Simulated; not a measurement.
# Bands by layer and vacuum level of monolayer Bi2Se3, strain +3 %

Aim: the bands that angle-resolved photoemission would see on monolayer Bi2Se3, strain +3 %, and the vacuum level. Spin–orbit coupling is left out of the bands unless a step names it.

Calculated with an electronic-structure code; DFT, PBEsol, plane-wave PAW, scalar-relativistic; PAW set soft_1.

### 1. The starting structure

The cell holds 5 atoms: 3 Se and 2 Bi. Cell: a = 4.267 Å, b = 4.267 Å, c = 21.966 Å, α = 90.0°, β = 90.0°, γ = 120.0°. It derives from Bi2Se3. How the cell was made: sheets cut from a layered crystal; 1 sheet; biaxial strain (%): 3. Regions: L1, 1 atom (1 Se); L2, 1 atom (1 Bi); L3, 1 atom (1 Se); rest, 2 atoms (1 Bi and 1 Se). Vacuum lies along c.

### 2. Relaxation

Levels and vacuum steps follow bond lengths, so the atoms are relaxed first. A dispersion term is on.

The input, input.yaml:

```yaml
crystal:
  lattice:
    - [4.26729, 0.0, 0.0]
    - [-2.133645, 3.6955815454, 0.0]
    - [0.0, 0.0, 21.9661842666]
  atoms:
    - { symbol: Se, position: [0.333333333, 0.666666667, 0.658566098] }
    - { symbol: Bi, position: [0.0, 0.0, 0.587952256] }
    - { symbol: Se, position: [0.666666667, 0.333333333, 0.5] }
    - { symbol: Bi, position: [0.333333333, 0.666666667, 0.412047744] }
    - { symbol: Se, position: [0.0, 0.0, 0.341433902] }
kpoints:
  mp_grid: { grid: [6, 6, 1] }
scf:
  occupations: { method: fermi_dirac, width: 0.02 }
  n_extra_bands: 8
hamiltonian:
  xc: pbesol
  pseudopotentials: { kind: paw, paw: { folder: soft_1 }, xc_functional: pbe }
  dispersion: d3bj
output:
  forces: true
  write_potential: true
  volumetric_format: []
relax:
  f_tol: 0.03
  max_steps: 45
```

Command:

```sh
$ dft run input.yaml --threads 4 --pin off --max-ram 11264MiB --backend cpu --events-out ev --progress --plain --runs-dir out
```

Numbers of over 12 decimals in the logs are rounded to 6 here.

The log of the run:

```text
scf.n_extra_bands = 8 over 39 filled bands (N_el = 78.0): the run solves 47 bands
Engine: dft, x86_64-unknown-linux-gnu
Pseudopotentials: kind: paw
Pseudopotential: Se, paw, valence charge 16, recommended cutoff 420 eV (normal), soft_1/Se.paw
Pseudopotential: Bi, paw, valence charge 15, recommended cutoff 420 eV (normal), soft_1/Bi.paw
Functional definition: PBEsol
  exchange = pbesol_x
  correlation = pbesol_c
Crystal: 5 atoms, lattice volume = 346.409 Å³
Basis set: ecut = 420 eV, 6739 PW (Γ), exchange–correlation on 60×60×300 points (8 copies of the dense FFT grid, shifted against one another)
Bands: 47, of which v1, the nominal top of the filled ones, is band 39 counted from 1 (38 counted from 0)
Symmetry: 12 space group operations
Space group: P-3m1 (ITA 164), of the structure as read, at distance tolerance 7.0e-5 Å
k-points: 7 of 36
Non-local potential: Se, projectors of the file, l = 0: 2, l = 1: 2, l = 2: 3, l = 3: 1
Non-local potential: Bi, projectors of the file, l = 0: 2, l = 1: 2, l = 2: 2, l = 3: 1
PAW form: soft (Blöchl's): semilocal exchange-correlation on the pseudo side does not see the compensation charge
PAW frozen core: Se, regenerated for the run's functional, and the local potential with it (the file was generated under x = pbe(κ = 0.804, μ = 0.219515), c = pbe(β = 0.066725))
PAW frozen core: Bi, regenerated for the run's functional, and the local potential with it (the file was generated under x = pbe(κ = 0.804, μ = 0.219515), c = pbe(β = 0.066725))
PAW one-centre angular grid: Se, 590 points (default); XC on 64 Gauss nodes
PAW one-centre angular grid: Bi, 590 points (default); XC on 64 Gauss nodes
Initial density: superposition of atomic densities (neutral atoms: chi_scale 0, normalization atom)
Initial wavefunctions: pseudopotential atomic-orbital guess
Functional: x = pbesol(κ = 0.804, μ = 0.123457), c = pbesol(β = 0.046)
SCF iter   1: F=—  HF=-40765.457154 eV  |F-HF|=—  |Δ(HF+E_count)|=         —  Δρ=2.02e-2  dr2=3.86e0  ethr=3.10e-3  ⟨swp⟩=8.6  Hψ=1392  notcnv=0
preconditioner: auto → Resta (q_TF=auto, 2.128 Å⁻¹)  ε∞=2.3  [insulator: Δε(μ)=1.351 eV  Ē_g=9.221 eV  σ=0.020 eV  W_gap=1.00  n_scr=68 (ndim 8)  ℏωp=10.6 eV  f_vac=0.549  D(μ)=0.00/eV (n_scr^D=0)  ε∞_Penn≈2.3  vacuum switching on, ρ_ref=6.2e-3 e/Å³]
SCF iter   2: F=—  HF=-40764.729439 eV  |F-HF|=—  |Δ(HF+E_count)|=   7.28e-1  Δρ=9.24e-3  dr2=1.63e0  ethr=3.10e-3  ⟨swp⟩=3.0  Hψ=546  notcnv=0  defer=11
SCF iter   3: F=—  HF=-40764.609031 eV  |F-HF|=—  |Δ(HF+E_count)|=   1.20e-1  Δρ=6.39e-3  dr2=5.44e-1  ethr=2.09e-3  ⟨swp⟩=3.0  Hψ=450  notcnv=0  defer=11
SCF iter   4: F=—  HF=-40764.554418 eV  |F-HF|=—  |Δ(HF+E_count)|=   5.46e-2  Δρ=3.29e-3  dr2=8.91e-2  ethr=6.97e-4  ⟨swp⟩=2.0  Hψ=427  notcnv=0  defer=11
SCF iter   5: F=—  HF=-40764.545182 eV  |F-HF|=—  |Δ(HF+E_count)|=   9.24e-3  Δρ=9.20e-4  dr2=4.02e-3  ethr=1.14e-4  ⟨swp⟩=2.6  Hψ=375  notcnv=0  defer=11
SCF iter   6: F=—  HF=-40764.545162 eV  |F-HF|=—  |Δ(HF+E_count)|=   2.03e-5  Δρ=1.96e-4  dr2=1.15e-4  ethr=5.16e-6  ⟨swp⟩=2.0  Hψ=549  notcnv=0  defer=11
SCF iter   7: F=—  HF=-40764.545219 eV  |F-HF|=—  |Δ(HF+E_count)|=   5.67e-5  Δρ=6.25e-5  dr2=4.41e-5  ethr=1.48e-7  ⟨swp⟩=2.0  Hψ=486  notcnv=0  defer=11
SCF iter   8: F=-40764.545211 eV  HF=-40764.545214 eV  |F-HF|=3.35e-6  |Δ(HF+E_count)|=   4.77e-6  Δρ=1.88e-5  dr2=4.41e-6  ethr=2.88e-8  ⟨swp⟩=11.4  Hψ=3001  notcnv=0
SCF 1 converged in 8 iterations: F = -40764.545211 eV  dr2 = 4.41e-6
  greatest PAW one-centre occupation: 1.000 electrons in one spin orbital (limit 2), on the Se atom at site 4 (counted from 0), in its partial waves of l = 2
relax step   1: F+E_penalty+E_count = -40764.54521067 eV  Δ(F+E_penalty+E_count) = +0.000e0 eV  max|allowed force component| = 4.847e-1 eV/Å  Δτ_max = 0.0000 Å  (8 SCF iters, dr2 threshold 2.25e-5 eV, accepted)
Initial density: handed on by an earlier stage of this run
Initial wavefunctions: those handed on with the density
iter 1 solved again at ethr=5.00e-5 eV; its pass at ethr=3.10e-3 eV (dr2=3.90e-2 eV) is discarded
SCF iter   1: F=—  HF=-40764.636689 eV  |F-HF|=—  |Δ(HF+E_count)|=         —  Δρ=3.62e-3  dr2=3.94e-2  ethr=5.00e-5  ⟨swp⟩=2.6  Hψ=1274  notcnv=0  defer=11
preconditioner: auto → Resta (q_TF=auto, 2.128 Å⁻¹)  ε∞=2.3  [insulator: Δε(μ)=0.547 eV  Ē_g=9.211 eV  σ=0.020 eV  W_gap=1.00  n_scr=68 (ndim 8)  ℏωp=10.6 eV  f_vac=0.571  D(μ)=0.00/eV (n_scr^D=0)  ε∞_Penn≈2.3  vacuum switching on, ρ_ref=6.2e-3 e/Å³]
SCF iter   2: F=—  HF=-40764.630815 eV  |F-HF|=—  |Δ(HF+E_count)|=   5.87e-3  Δρ=2.04e-3  dr2=1.41e-2  ethr=5.00e-5  ⟨swp⟩=3.0  Hψ=429  notcnv=0  defer=11
SCF iter   3: F=—  HF=-40764.631026 eV  |F-HF|=—  |Δ(HF+E_count)|=   2.11e-4  Δρ=9.23e-4  dr2=1.53e-2  ethr=1.81e-5  ⟨swp⟩=3.0  Hψ=439  notcnv=0  defer=11
SCF iter   4: F=—  HF=-40764.629359 eV  |F-HF|=—  |Δ(HF+E_count)|=   1.67e-3  Δρ=2.25e-4  dr2=1.39e-4  ethr=1.81e-5  ⟨swp⟩=2.9  Hψ=405  notcnv=0  defer=11
SCF iter   5: F=-40764.629391 eV  HF=-40764.629391 eV  |F-HF|=1.83e-7  |Δ(HF+E_count)|=   3.18e-5  Δρ=6.34e-5  dr2=1.10e-5  ethr=1.88e-8  ⟨swp⟩=10.7  Hψ=2962  notcnv=0
SCF 2 converged in 5 iterations: F = -40764.629391 eV  dr2 = 1.10e-5
relax step   2: F+E_penalty+E_count = -40764.62939141 eV  Δ(F+E_penalty+E_count) = -8.418e-2 eV  max|allowed force component| = 1.952e-1 eV/Å  Δτ_max = 0.1975 Å  (5 SCF iters, dr2 threshold 1.47e-5 eV, accepted)
SCF iter   1: F=—  HF=-40764.635031 eV  |F-HF|=—  |Δ(HF+E_count)|=         —  Δρ=4.25e-4  dr2=3.65e-3  ethr=4.13e-6  ⟨swp⟩=3.6  Hψ=764  notcnv=0  defer=11
preconditioner: auto → Resta (q_TF=auto, 2.128 Å⁻¹)  ε∞=2.3  [insulator: Δε(μ)=0.533 eV  Ē_g=9.178 eV  σ=0.020 eV  W_gap=1.00  n_scr=68 (ndim 8)  ℏωp=10.6 eV  f_vac=0.570  D(μ)=0.00/eV (n_scr^D=0)  ε∞_Penn≈2.3  vacuum switching on, ρ_ref=6.1e-3 e/Å³]
SCF iter   2: F=—  HF=-40764.634818 eV  |F-HF|=—  |Δ(HF+E_count)|=   2.13e-4  Δρ=4.50e-4  dr2=2.98e-3  ethr=4.13e-6  ⟨swp⟩=2.3  Hψ=476  notcnv=0  defer=11
SCF iter   3: F=—  HF=-40764.634483 eV  |F-HF|=—  |Δ(HF+E_count)|=   3.35e-4  Δρ=1.61e-4  dr2=1.87e-4  ethr=3.83e-6  ⟨swp⟩=2.0  Hψ=377  notcnv=0  defer=11
SCF iter   4: F=—  HF=-40764.634262 eV  |F-HF|=—  |Δ(HF+E_count)|=   2.21e-4  Δρ=4.67e-5  dr2=1.00e-5  ethr=2.40e-7  ⟨swp⟩=2.0  Hψ=391  notcnv=0  defer=11
SCF iter   5: F=-40764.634263 eV  HF=-40764.634262 eV  |F-HF|=5.29e-7  |Δ(HF+E_count)|=   4.93e-7  Δρ=1.67e-5  dr2=8.03e-7  ethr=3.05e-9  ⟨swp⟩=11.7  Hψ=2956  notcnv=0
SCF 3 converged in 5 iterations: F = -40764.634263 eV  dr2 = 8.03e-7
relax step   3: F+E_penalty+E_count = -40764.63426273 eV  Δ(F+E_penalty+E_count) = -4.871e-3 eV  max|allowed force component| = 1.776e-2 eV/Å  Δτ_max = 0.0171 Å  (5 SCF iters, dr2 threshold 2.38e-6 eV, accepted)
iter 1 solved again at ethr=1.03e-9 eV; its pass at ethr=3.10e-3 eV (dr2=8.03e-7 eV) is discarded
SCF iter   1: F=—  HF=-40764.634268 eV  |F-HF|=—  |Δ(HF+E_count)|=         —  Δρ=1.66e-5  dr2=8.02e-7  ethr=1.03e-9  ⟨swp⟩=1.0  Hψ=826  notcnv=0  defer=11
preconditioner: auto → Resta (q_TF=auto, 2.128 Å⁻¹)  ε∞=2.3  [insulator: Δε(μ)=0.531 eV  Ē_g=9.180 eV  σ=0.020 eV  W_gap=1.00  n_scr=68 (ndim 8)  ℏωp=10.6 eV  f_vac=0.570  D(μ)=0.00/eV (n_scr^D=0)  ε∞_Penn≈2.3  vacuum switching on, ρ_ref=6.1e-3 e/Å³]
SCF iter   2: F=—  HF=-40764.634263 eV  |F-HF|=—  |Δ(HF+E_count)|=   5.78e-6  Δρ=9.55e-6  dr2=3.22e-7  ethr=1.03e-9  ⟨swp⟩=1.3  Hψ=321  notcnv=0  defer=11
SCF iter   3: F=—  HF=-40764.634263 eV  |F-HF|=—  |Δ(HF+E_count)|=   3.69e-7  Δρ=5.70e-6  dr2=8.30e-7  ethr=4.12e-10  ⟨swp⟩=2.9  Hψ=535  notcnv=0  defer=11  recentre
SCF iter   4: F=-40764.634263 eV  HF=-40764.634263 eV  |F-HF|=4.49e-9  |Δ(HF+E_count)|=   8.95e-8  Δρ=1.22e-6  dr2=7.74e-9  ethr=1.28e-10  ⟨swp⟩=8.0  Hψ=2243  notcnv=0
SCF 4 converged in 4 iterations: F = -40764.634263 eV  dr2 = 7.74e-9
relax step   4: F+E_penalty+E_count = -40764.63426283 eV  Δ(F+E_penalty+E_count) = -9.427e-8 eV  max|allowed force component| = 1.785e-2 eV/Å  Δτ_max = 0.0000 Å  (4 SCF iters, accepted)
NSCF: frozen V_eff on 7 k-points
the band table was solved once a step of the walk had ended and its energy, with any forces and stress, was formed, with the checks that follow a solve (1639 applications of the Hamiltonian). They found nothing against the state; the energy, forces and stress were not computed again (output.eigenvalues in the input reference)
SCF converged after 4 iterations
Free energy (F): -40764.634263 eV
Harris-Foulkes:  -40764.634263 eV  (|F-HF|=4.49e-9)
Internal energy: -40764.634263 eV  (E = F + TS)
E sigma→0 (E₀):  -40764.634263 eV
Entropy (-TS):   -0.000000 eV (-0.000 meV/atom)
Fermi energy:    -0.082281 eV
--- Per-component energies (eV) ---
  E_band       = -2015.289252
  E_kinetic    = 833.763136
  E_local      = -59108.829767  (includes V_loc(G=0)·N_el)
  E_nonlocal   = -235.561179
  E_hartree    = 29090.905535
  E_xc         = -554.777206
  E_vxc        = -532.548255  (∫ρ·V_xc dr)
  E_paw        = -27274.121860  (= ΣΔE_a)
  E_vpaw       = -1153.911499  (= ΣTr[D̂ρ^β])
  E_aug_tail   = -0.000695  (compensation charges beyond the density's cutoff)
  E_ewald      = 16482.154363
  E_disp       = -1.371535  (pairwise vdW)
  E_core_change = 3.204944  (= ΣΔE_core)
  E_smearing   = -0.000000  (= −TS)
  E_closure    = -0.000000  (closes the sum)
  Σ components = -40764.634263   (vs F -40764.634263, Δ=0.00e0)
--- Forces (eV/Å), atoms counted from 1 ---
  atom   1  Se    -0.00000000    -0.00000000     0.00480721
  atom   2  Bi     0.00000000     0.00000000    -0.01784512
  atom   3  Se     0.00000000     0.00000000     0.00000000
  atom   4  Bi    -0.00000000    -0.00000000     0.01784512
  atom   5  Se    -0.00000000     0.00000000    -0.00480721
  max |Σ_I F_I| component: 8.96e-18 eV/Å
--- Band table (eV; the first three rows and the last of 7) ---
  k-point 0: bands = [... 35 lower, -1.1212, -1.1212, -0.8532, -0.8208, 0.1606, 1.6266, 1.6266, 2.0477, ... 4 higher]
  k-point 1: bands = [... 35 lower, -1.2087, -0.9941, -0.7347, -0.3705, 0.9965, 2.0067, 2.0520, 2.3297, ... 4 higher]
  k-point 2: bands = [... 35 lower, -1.6774, -1.0708, -1.0337, -0.4747, 1.3301, 2.5538, 2.8890, 3.1271, ... 4 higher]
  k-point 6: bands = [... 35 lower, -2.2840, -1.3309, -0.4697, -0.4697, 2.4860, 2.9233, 2.9233, 4.4264, ... 4 higher]
--- Relaxed structure (4 steps of the walk, 4 accepted, 0 SCFs on fresh bases) ---
  F+E_penalty+E_count = -40764.63426283 eV   max|allowed force component| = 1.785e-2 eV/Å
  atoms:
    - { symbol: Se, position: [0.333333, 0.666667, 0.650351] }
    - { symbol: Bi, position: [-4.3079813434742215e-17, -1.8065948057172075e-17, 0.583213] }
    - { symbol: Se, position: [0.666667, 0.333333, 0.5] }
    - { symbol: Bi, position: [0.333333, 0.666667, 0.416787] }
    - { symbol: Se, position: [-4.1655043837079126e-17, -1.5216408861845904e-17, 0.349649] }
```

Elapsed: 17 s, on 4 threads of Intel Xeon at 2.50GHz (Skylake/Cascade Lake), shared host; peak memory 0.79 GiB.

The steps of the relaxation:

| step | energy less that of the first step (eV) | largest force component (eV/Å) |
| --- | --- | --- |
| 1 | 0.0000 | 0.4847 |
| 2 | -0.0842 | 0.1952 |
| 3 | -0.0891 | 0.0178 |
| 4 | -0.0891 | 0.0178 |

The run keeps the 12 symmetry operations that it works with, so distortions that break them were not tested.

The atoms that moved most (Å):

| atom | dx | dy | dz | length |
| --- | --- | --- | --- | --- |
| Se1 | 0.000 | 0.000 | -0.180 | 0.180 |
| Se5 | 0.000 | 0.000 | 0.180 | 0.180 |
| Bi2 | 0.000 | 0.000 | -0.104 | 0.104 |
| Bi4 | 0.000 | 0.000 | 0.104 | 0.104 |

The relaxed structure:

```xyz
5
Lattice="4.2673 0.0000 0.0000 -2.1336 3.6956 0.0000 0.0000 0.0000 21.9662" Properties=species:S:1:pos:R:3
Se    0.0000    2.4637   14.2857
Bi    0.0000    0.0000   12.8110
Se    2.1336    1.2319   10.9831
Bi    0.0000    2.4637    9.1552
Se    0.0000    0.0000    7.6804
```

Numbers from this step:

* free energy: -40764.6343 eV
* Fermi energy: -0.08228 eV
* symmetry operations: 12
* gap on the k-mesh: 0.5311 eV
* ionisation potential, upper face: 6.193 eV
* upper vacuum level less the lowest empty level (Kohn–Sham affinity): 5.662 eV
* ionisation potential, lower face: 6.193 eV

The relaxation ends 18 meV an atom lower, with a largest force component of 0.018 eV/Å.

### 3. Layer-resolved bands, DOS and potential

The main run: bands along the zone's path, the projected DOS and the planar potential.

The input, input.yaml:

```yaml
crystal:
  lattice:
    - [4.26729, 0.0, 0.0]
    - [-2.133645, 3.6955815454, 0.0]
    - [0.0, 0.0, 21.9661842666]
  atoms:
    - { symbol: Se, position: [0.3333333333, 0.6666666667, 0.6503512421] }
    - { symbol: Bi, position: [0.0, 0.0, 0.5832128156] }
    - { symbol: Se, position: [0.6666666667, 0.3333333333, 0.5] }
    - { symbol: Bi, position: [0.3333333333, 0.6666666667, 0.4167871844] }
    - { symbol: Se, position: [0.0, 0.0, 0.3496487579] }
kpoints:
  mp_grid: { grid: [6, 6, 1] }
scf:
  occupations: { method: fermi_dirac, width: 0.02 }
  n_extra_bands: 10
hamiltonian:
  xc: pbesol
  pseudopotentials: { kind: paw, paw: { folder: soft_1 }, xc_functional: pbe }
output:
  forces: true
  write_potential: true
  volumetric_format: []
  dos:
    projected: true
    de: 0.05
    e_range: [-30, 12]
    method: { smearing: { sigma: 0.12, scheme: gaussian } }
  eigenstates:
    kpoints:
      - [0.33333333, 0.33333333, 0.0]
      - [0.31666667, 0.31666667, 0.0]
      - [0.3, 0.3, 0.0]
      - [0.28333333, 0.28333333, 0.0]
      - [0.26666667, 0.26666667, 0.0]
      - [0.25, 0.25, 0.0]
      # [... 40 more points ...]
      - [0.36666667, 0.26666667, 0.0]
      - [0.35, 0.3, 0.0]
    e_range: [-8.0, 6.0]
    unfold:
      supercell_matrix: [[1, 0, 0], [0, 1, 0], [0, 0, 1]]
      layers:
        axis: 3
        edges: [0.167551, 0.445792, 0.445892, 0.554107, 0.554207, 0.832449]
```

The log of the run:

```text
[...]
Crystal: 5 atoms, lattice volume = 346.409 Å³
Basis set: ecut = 420 eV, 6739 PW (Γ), exchange–correlation on 60×60×300 points (8 copies of the dense FFT grid, shifted against one another)
Bands: 49, of which v1, the nominal top of the filled ones, is band 39 counted from 1 (38 counted from 0)
Symmetry: 12 space group operations
[...]
k-points: 7 of 36
[...]
SCF iter   1: F=—  HF=-40764.136897 eV  |F-HF|=—  |Δ(HF+E_count)|=         —  Δρ=1.99e-2  dr2=3.58e0  ethr=3.10e-3  ⟨swp⟩=8.3  Hψ=1499  notcnv=0  defer=1
[...]
SCF iter   9: F=-40763.262728 eV  HF=-40763.262728 eV  |F-HF|=2.41e-8  |Δ(HF+E_count)|=   3.44e-7  Δρ=2.90e-6  dr2=4.93e-8  ethr=1.28e-10  ⟨swp⟩=18.3  Hψ=2858  notcnv=0
SCF 1 converged in 9 iterations: F = -40763.262728 eV  dr2 = 4.93e-8
[...]
NSCF: frozen V_eff on 48 k-points
SCF converged after 9 iterations
Free energy (F): -40763.262728 eV
[...]
Internal energy: -40763.262728 eV  (E = F + TS)
E sigma→0 (E₀):  -40763.262728 eV
Entropy (-TS):   -0.000000 eV (-0.000 meV/atom)
Fermi energy:    -0.082441 eV
[...]
--- Forces (eV/Å), atoms counted from 1 ---
  atom   1  Se    -0.00000000    -0.00000000     0.07780527
  atom   2  Bi     0.00000000     0.00000000     0.05195835
  atom   3  Se     0.00000000     0.00000000     0.00000000
  atom   4  Bi     0.00000000    -0.00000000    -0.05195835
  atom   5  Se     0.00000000     0.00000000    -0.07780527
  max |Σ_I F_I| component: 3.70e-17 eV/Å
--- Band table (eV; the first three rows and the last of 7) ---
  k-point 0: bands = [... 35 lower, -1.1213, -1.1213, -0.8534, -0.8210, 0.1605, 1.6265, 1.6265, 2.0475, ... 6 higher]
  k-point 1: bands = [... 35 lower, -1.2088, -0.9943, -0.7349, -0.3707, 0.9963, 2.0066, 2.0519, 2.3296, ... 6 higher]
  k-point 2: bands = [... 35 lower, -1.6776, -1.0709, -1.0339, -0.4748, 1.3300, 2.5536, 2.8888, 3.1269, ... 6 higher]
  k-point 6: bands = [... 35 lower, -2.2841, -1.3311, -0.4698, -0.4698, 2.4858, 2.9231, 2.9231, 4.4262, ... 6 higher]
```

Run time: 23 s. Hardware: 4 threads; peak memory 0.92 GiB.

Numbers from this step:

- free energy: -40763.2627 eV
- Fermi energy: -0.08244 eV
- zero of energy: valence-band maximum
- share of occupied states in no projected shell: 0.0041 of the occupied states in the window
- ionisation potential, upper face: 6.114 eV
- ionisation potential, lower face: 6.114 eV
- gap on the path: 0.452 eV

A(k,E), total over k along the path and E. Zero: valence-band maximum.

Values in eV⁻¹, 12 rows by 16 columns, each cell a mean:
```
1.87 1.64 1.56 1.63 0.83 0.30 0.24 0.26 0.55 1.34 1.71 1.70 1.75 2.00 1.75 1.86
1.98 1.88 1.99 1.62 1.97 2.15 1.71 1.90 1.75 1.80 2.12 2.18 2.13 1.36 1.45 1.96
0.74 1.02 1.41 1.84 1.86 1.55 2.13 1.84 2.20 1.62 0.91 0.72 0.73 1.42 1.33 0.76
0.19 0.20 0.26 0.51 1.04 1.59 1.04 1.40 1.16 0.91 0.79 0.73 0.70 0.35 0.21 0.19
1.30 1.19 1.18 1.30 1.43 1.43 1.39 1.38 1.34 1.08 0.92 0.64 0.52 0.74 1.05 1.29
1.41 1.63 1.80 1.92 2.45 3.37 4.78 3.99 2.80 2.59 2.32 2.32 2.37 2.09 1.71 1.42
1.71 1.43 1.66 2.42 2.60 3.04 2.54 2.94 3.09 2.44 2.12 1.90 1.77 1.79 1.73 1.73
1.41 2.04 1.97 1.73 1.66 0.58 0.24 0.33 1.04 1.61 1.95 2.35 2.50 2.35 1.74 1.37
2.17 1.78 1.58 0.90 0.22 0.11 0.09 0.10 0.16 0.60 0.91 0.75 0.61 0.84 1.72 2.19
0.30 0.25 0.17 0.11 0.07 0.05 0.05 0.05 0.06 0.09 0.18 0.43 0.61 0.55 0.38 0.31
0.07 0.07 0.06 0.05 0.04 0.03 0.03 0.03 0.04 0.04 0.05 0.07 0.07 0.07 0.07 0.07
0.04 0.04 0.03 0.03 0.03 0.02 0.02 0.02 0.02 0.03 0.03 0.03 0.04 0.04 0.04 0.04
```
Columns: k along the path (Å⁻¹) from 0 to 2.32; rows upwards: E (eV) from -7.41 to 4.88.

A(k,E), top over k along the path and E. Zero: valence-band maximum.

Values in eV⁻¹, 12 rows by 16 columns, each cell a mean:
```
0.59 0.53 0.52 0.55 0.29 0.11 0.09 0.10 0.20 0.47 0.59 0.57 0.58 0.68 0.60 0.60
0.80 0.75 0.75 0.61 0.73 0.81 0.67 0.72 0.65 0.64 0.78 0.81 0.80 0.52 0.57 0.79
0.30 0.41 0.56 0.71 0.70 0.58 0.77 0.68 0.82 0.63 0.35 0.28 0.28 0.56 0.54 0.31
0.07 0.07 0.10 0.19 0.37 0.55 0.37 0.48 0.41 0.34 0.30 0.28 0.28 0.13 0.08 0.07
0.43 0.40 0.40 0.46 0.54 0.56 0.49 0.52 0.51 0.40 0.34 0.23 0.19 0.26 0.35 0.43
0.46 0.55 0.62 0.68 0.88 1.23 1.82 1.50 1.02 0.91 0.80 0.80 0.81 0.71 0.58 0.47
0.72 0.59 0.64 0.89 0.95 1.01 0.77 0.94 1.06 0.90 0.84 0.78 0.73 0.72 0.71 0.73
0.56 0.76 0.73 0.60 0.52 0.19 0.08 0.11 0.34 0.53 0.66 0.80 0.86 0.83 0.64 0.54
0.64 0.54 0.48 0.27 0.07 0.04 0.03 0.03 0.05 0.19 0.27 0.23 0.19 0.26 0.52 0.64
0.10 0.08 0.05 0.03 0.02 0.02 0.02 0.02 0.02 0.03 0.05 0.13 0.17 0.16 0.12 0.10
0.02 0.02 0.02 0.02 0.01 0.01 0.01 0.01 0.01 0.01 0.02 0.02 0.02 0.02 0.02 0.02
0.01 0.01 0.01 0.01 0.01 0.01 0.01 0.01 0.01 0.01 0.01 0.01 0.01 0.01 0.01 0.01
```
Columns: k along the path (Å⁻¹) from 0 to 2.32; rows upwards: E (eV) from -7.41 to 4.88.

A(k,E), middle over k along the path and E. Zero: valence-band maximum.

Values in eV⁻¹, 12 rows by 16 columns, each cell a mean:
```
0.68 0.58 0.52 0.53 0.25 0.07 0.04 0.05 0.15 0.40 0.54 0.56 0.59 0.63 0.55 0.67
0.38 0.39 0.49 0.40 0.51 0.53 0.36 0.44 0.45 0.52 0.56 0.56 0.53 0.32 0.32 0.38
0.13 0.19 0.28 0.42 0.45 0.38 0.59 0.47 0.56 0.36 0.20 0.16 0.16 0.30 0.25 0.14
0.05 0.05 0.07 0.12 0.29 0.50 0.30 0.43 0.33 0.23 0.18 0.16 0.15 0.08 0.06 0.05
0.44 0.40 0.37 0.38 0.35 0.31 0.41 0.34 0.32 0.28 0.25 0.18 0.15 0.21 0.34 0.43
0.48 0.53 0.55 0.55 0.69 0.90 1.14 0.99 0.76 0.76 0.71 0.72 0.75 0.67 0.55 0.48
0.27 0.25 0.37 0.63 0.70 1.02 0.99 1.07 0.96 0.63 0.45 0.35 0.30 0.34 0.31 0.28
0.29 0.53 0.51 0.53 0.61 0.20 0.08 0.11 0.37 0.55 0.64 0.75 0.78 0.70 0.46 0.28
0.90 0.69 0.62 0.35 0.08 0.03 0.03 0.03 0.05 0.23 0.36 0.30 0.23 0.32 0.67 0.91
0.10 0.09 0.06 0.04 0.02 0.02 0.01 0.02 0.02 0.03 0.07 0.18 0.26 0.23 0.15 0.10
0.02 0.02 0.02 0.02 0.01 0.01 0.01 0.01 0.01 0.01 0.02 0.02 0.03 0.03 0.02 0.02
0.01 0.01 0.01 0.01 0.01 0.01 0.01 0.01 0.01 0.01 0.01 0.01 0.01 0.01 0.01 0.01
```
Columns: k along the path (Å⁻¹) from 0 to 2.32; rows upwards: E (eV) from -7.41 to 4.88.

(Continued in part 2 of 2.)

[Logs are printed without paths, hosts, clocks, repeated set-up lines and the standing remarks that a program may print on its own settings, such as how far it seeks lower states.]

[Hosts, paths, dates, database ids (printed as entryN), source tags and the programs' standing remarks are cut or masked in the printed files.]

[Maps of the electrostatic potential energy from the program leave out the sawtooth potential of an applied field or a dipole correction, so their vacuum need not be flat; work functions include it.]
